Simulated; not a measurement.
# AlRu (Pm-3m): energy less the reference against strain, fitted and tested on a withheld row

System: AlRu (Pm-3m), 1 Al and 1 Ru in the cell. From the study “AlRu (Pm-3m) under biaxial strain in the (001) plane”.

Method: DFT PBEsol, scalar-relativistic, plane waves, PAW; PAW set soft_1. Settings shared by all rows: cutoff 420 eV. The runs are without spin polarisation, although the cell has an odd electron count. The PAW files were made for PBE; the program adapts parts of them to the functional of the run, but their partial waves stay those of PBE, an approximation that was not tested in this session. Only the zone centre was solved, so an instability at another wavevector cannot show here.

Stress is positive in compression; energies are extrapolated to zero smearing, and E0 is that at rest; the edges not held and the atoms are relaxed in each cell; all runs use 16×16×16 k points and Methfessel-Paxton smearing of 0.2 eV.

The table, with one value held back:

| strain (%) | energy less the reference (meV/atom) |
| --- | --- |
| -4 | ? |
| -3 | 26.73 |
| -2 | 11.71 |
| -1 | 2.88 |
| 0 | 0.00 |
| 1 | 2.79 |
| 2 | 10.91 |
| 3 | 24.10 |
| 4 | 42.16 |

Q: Choose a law, fit it, and give the withheld energy less the reference (strain = -4 %).

**Law.** Counted from rest, the energy starts with the square of the strain, and a cubic term holds the first anharmonic part. In symbols, E = c2 x² + c3 x³, x in %, with energy less the reference in meV/atom.

**Fit.** Least squares on 7 rows gives c2 = 2.8261 and c3 = -0.048061.

| strain (%) | computed | fit | computed − fit |
| --- | --- | --- | --- |
| -3 | 26.73 | 26.733 | -0.003 |
| -2 | 11.71 | 11.689 | 0.021 |
| -1 | 2.88 | 2.874 | 0.006 |
| 1 | 2.79 | 2.778 | 0.012 |
| 2 | 10.91 | 10.920 | -0.010 |
| 3 | 24.10 | 24.137 | -0.037 |
| 4 | 42.16 | 42.142 | 0.018 |

The cubic term is negative, so stretching costs less than compression of the same size.

**Prediction.** At strain = -4 % the law predicts 48.294 meV/atom. The computed value is 48.24 meV/atom, 0.054 below the prediction. The row lies beyond the fitted rows, so this is an extrapolation. The miss is 2.9 times the rms residual of the fit, 0.019.

Measured cost of this study's runs, whether or not they are used above (PBEsol, AlRu, 2 atoms, cutoff 420 eV), all on 4 threads of Arm Neoverse V1, shared host:

| run | k-mesh | runs | wall time |
| --- | --- | --- | --- |
| cell relaxation | 14×14×14 | 1 | 3.2 s |
| cell relaxation | 16×16×16 | 9 | 3.6 to 15 s each |
| DFPT phonons | 16×16×16 | 9 | 9.5 to 28 s each |

[Hosts, paths, dates, database ids (printed as entryN), source tags and the programs' standing remarks are cut or masked in the printed files.]
